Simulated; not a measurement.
# Cu_Zr in ZrO2 (P2_1/c): charge-transition levels and formation energies, part 2 of 2

Wanted: the transition levels of a substitutional impurity in ZrO2 (P2_1/c), from a cell of 96 host atoms with 1 Zr taken out and 1 Cu put in.

Place-levels on r2SCAN runs: charge-transition levels and formation energies with image-charge correction and potential alignment at the atomic sites; PAW set soft_1.

So far. Step 3 (Placing the levels, r2SCAN): Under r2SCAN the gap is 4.16 eV, (+1/0) 0.00, (0/−1) 0.17, (−1/−2) 1.43 eV.

## (3) Placing the levels, r2SCAN (continued)

Limit set by the element alone; other compounds of these elements are not counted. Chemical potentials from the elements' reference states: O 0.00 eV, Zr -11.23 eV, Cu 0.00 eV. Formation energies (O-rich), with the Fermi level at the valence top and at the conduction bottom (gap 4.16 eV):

```
charge  at valence top (eV)  at conduction bottom (eV)  correction included (eV)
    +1                 0.99                       5.15                     -0.10
     0                 0.99                       0.99                      0.00
    −1                 1.16                      -2.99                      0.21
    −2                 2.59                      -5.72                      0.57
```

Fermi level (eV), lowest formation energy (eV) and a bar from the least value:
```
     0.00       0.99 ##############################
     0.38       0.79 #############################
     0.76       0.41 ###########################
     1.13       0.03 ##########################
     1.51      -0.43 ########################
     1.89      -1.18 ####################
     2.27      -1.95 #################
     2.65      -2.70 ##############
     3.03      -3.46 ##########
     3.40      -4.21 #######
     3.78      -4.97 ###
     4.16      -5.72
```

Limit set by the element alone; other compounds of these elements are not counted. Chemical potentials from the elements' reference states: Zr 0.00 eV, O -5.61 eV, Cu 0.00 eV. Formation energies (Zr-rich), with the Fermi level at the valence top and at the conduction bottom (gap 4.16 eV):

```
charge  at valence top (eV)  at conduction bottom (eV)  correction included (eV)
    +1                12.22                      16.38                     -0.10
     0                12.22                      12.22                      0.00
    −1                12.39                       8.23                      0.21
    −2                13.82                       5.50                      0.57
```

| Fermi level (eV) | lowest formation energy (eV) |
| --- | --- |
| 0.00 | 12.22 |
| 0.38 | 12.01 |
| 0.76 | 11.64 |
| 1.13 | 11.26 |
| 1.51 | 10.80 |
| 1.89 | 10.04 |
| 2.27 | 9.28 |
| 2.65 | 8.53 |
| 3.03 | 7.77 |
| 3.40 | 7.02 |
| 3.78 | 6.26 |
| 4.16 | 5.50 |

## (4) Effect of the sampling

The relaxations' own energies give the levels at their sampling, for comparison.

levels.relax_mesh.yaml reads:

```yaml
host:
  run: host.relax.run
states: [qm2_M1.relax.run, qm1.relax.run, qm1_M2.relax.run, q0_M1.relax.run, q0_M3.relax.run, qp1.relax.run, qp1_M4.relax.run, qp1_M2.relax.run]
chemical_potentials:
  Zr:
    energy: -4195.051571
    dataset: "<sha256 of the dataset>"
  Cu:
    energy: -6631.253193
    dataset: "<sha256 of the dataset>"
```

Started as:

```bash
dft place-levels levels.relax_mesh.yaml -- --threads 5 --pin off --max-ram 37683MiB
```

The job ended after 0.27 s (5 threads of AMD EPYC 7R13 (Zen 3), shared host).

Levels between neighbouring charges, in eV above the valence top:

```
                        gap (eV)  (+1/0)  (0/−1)  (−1/−2)
one point at (¼, ¼, ¼)      4.16    0.00    0.17     1.43
  a 2×2×2 shifted mesh      4.16    0.00    0.17     1.43
```

Going from one point at (¼, ¼, ¼) to a 2×2×2 shifted mesh moves the levels that carry no band-filling term by up to 0.00 eV and formation energies against the elements by up to 0.00 eV.

## (5) Placing the levels, PBEsol

PBEsol on the same structure is run to see how far the result rests on the functional, though not on the errors that semilocal functionals share; the sampling changes too, to one point at (¼, ¼, ¼), so differences hold both changes.

qm2_M1.pbesol/input.yaml reads:

```yaml
crystal:
  checkpoint: "../qm2_M1.relax.run"
  host: checkpoint
total_charge: -2
basis:
  ecutwfc: 420
  xc_grid: 2
hamiltonian:
  xc: pbesol
  pseudopotentials: { kind: paw, paw: { folder: soft_1 }, xc_functional: pbe }
kpoints:
  mp_grid: { grid: [1, 1, 1], shift: [0.25, 0.25, 0.25] }
magnetization:
  spin_polarized: true
  initial_magnetization: 1
  spin_locking: { lock_magnetization: hard }
scf:
  occupations: { method: fermi_dirac, width: 0.01 }
  max_iter: 60
output:
  forces: true
  eigenvalues: true
  charged_corrections:
    epsilon: [[5.41, 0.0, 0.17], [0.0, 5.46, 0.0], [0.17, 0.0, 5.06]]
    static_epsilon: [[24.57, 0.0, 1.56], [0.0, 22.75, 0.0], [1.56, 0.0, 17.9]]
    defect_position: [0.638072, 0.521056, 0.60488]
  eigenstates: { localisation: true }
  populations: true
  efg: {}
checkpoint:
  write: "../qm2_M1.pbesol.run"
  compress: false
  write_wavefunctions: false
  write_every: 100000
```

Wall time 15 s (1 × NVIDIA H100 80GB HBM3 with 5 threads); peak memory 1.7 GiB.

levels.pbesol.yaml reads:

```yaml
host:
  run: host.pbesol.run
states: [qm2_M1.pbesol.run, qm1.pbesol.run, qm1_M2.pbesol.run, q0_M1.pbesol.run, q0_M3.pbesol.run, qp1.pbesol.run, qp1_M4.pbesol.run, qp1_M2.pbesol.run]
geometry_from:
  qm2_M1.pbesol.run: qm2_M1.relax.run
  qm1.pbesol.run: qm1.relax.run
  qm1_M2.pbesol.run: qm1_M2.relax.run
  q0_M1.pbesol.run: q0_M1.relax.run
  q0_M3.pbesol.run: q0_M3.relax.run
  qp1.pbesol.run: qp1.relax.run
  qp1_M4.pbesol.run: qp1_M4.relax.run
  qp1_M2.pbesol.run: qp1_M2.relax.run
  host.pbesol.run: host.relax.run
chemical_potentials:
  Zr:
    energy: -4128.657741
    dataset: "<sha256 of the dataset>"
  Cu:
    energy: -6588.779744
    dataset: "<sha256 of the dataset>"
```

Started as:

```bash
dft place-levels levels.pbesol.yaml -- --threads 5 --pin off --max-ram 37683MiB
```

Elapsed: 0.48 s, on 5 threads.

Under PBEsol the gap is 3.60 eV, (+1/0) -0.12 (outside the gap), (0/−1) 0.27, (−1/−2) 1.17 eV.

## (6) The ladder

Levels between neighbouring charges, in eV above each run's own valence top:

```
                                        gap (eV)  (+1/0)  (0/−1)  (−1/−2)  GPU time a state at this stage (restarts are quicker than cold starts)
            r2SCAN, 2×2×2 shifted mesh      4.16    0.00    0.17     1.43                                                                    29 s
PBEsol on r2SCAN structures, (¼, ¼, ¼)      3.60   -0.12    0.27     1.17                                                                    12 s
```

## (7) What came out

```json
{
 "gap of the host": "4.16 eV (r2SCAN)",
 "level (plus 1/0)": "0.00 eV above the valence top",
 "level (0/minus 1)": "0.17 eV above the valence top",
 "level (minus 1/minus 2)": "1.43 eV above the valence top",
 "lowest of the charges placed, just above the valence top (0.02 eV)": "0",
 "lowest of the charges placed, just below the conduction bottom (0.02 eV)": "−2",
 "lowest formation energy at mid-gap of the charges run, O-rich": "-1.56 eV",
 "lowest formation energy at mid-gap of the charges run, Zr-rich": "9.66 eV"
}
```

What this shows: Of the charges placed (−2, −1, 0 and +1), the lowest changes at 0.17 eV (0/−1) and 1.43 eV (−1/−2) above the valence top, in a gap of 4.16 eV. (0/−1) lies nearer to a band edge than the share of the finite-size correction in it (0.21 eV), and that correction holds for a localised charge alone. (+1/0) lies 0.00 eV from a band edge, less than the doubt on such levels. Charges below −2 were not placed, so these runs say nothing of levels that involve them. States placed: +1 at 2 μB, 4 μB and 0 μB; 0 at 1 μB and 3 μB; −1 at 2 μB and 0 μB; −2 at 1 μB. Other spin states or structures, where not listed, weren't placed. Cu is taken at its element; compounds, which aren't counted here, bound the chemical potentials and would shift these formation energies. Going from one point at (¼, ¼, ¼) to a 2×2×2 shifted mesh moves the levels that carry no band-filling term by up to 0.00 eV and formation energies against the elements by up to 0.00 eV. Keep in mind: r2SCAN makes the gap too small and tends to spread out bound carriers; where a gas molecule sets a chemical potential or the host's formation energy, its binding is uncorrected.

[Logs are printed without paths, hosts, clocks, repeated set-up lines and the standing remarks that a program may print on its own settings, such as how far it seeks lower states.]

[Hosts, paths, dates, database ids (printed as entryN), source tags and the programs' standing remarks are cut or masked in the printed files.]

[Where a table of states has a column of steps, it counts the stored structures, which are thinned; the runs took as many ionic steps or more.]

[A defect's name tells the site on which it was built; relaxed atoms can leave that site.]

[For some hosts the program warned that the k-mesh of the response run may be too coarse for force constants and the static dielectric constant; such warnings are not shown here.]
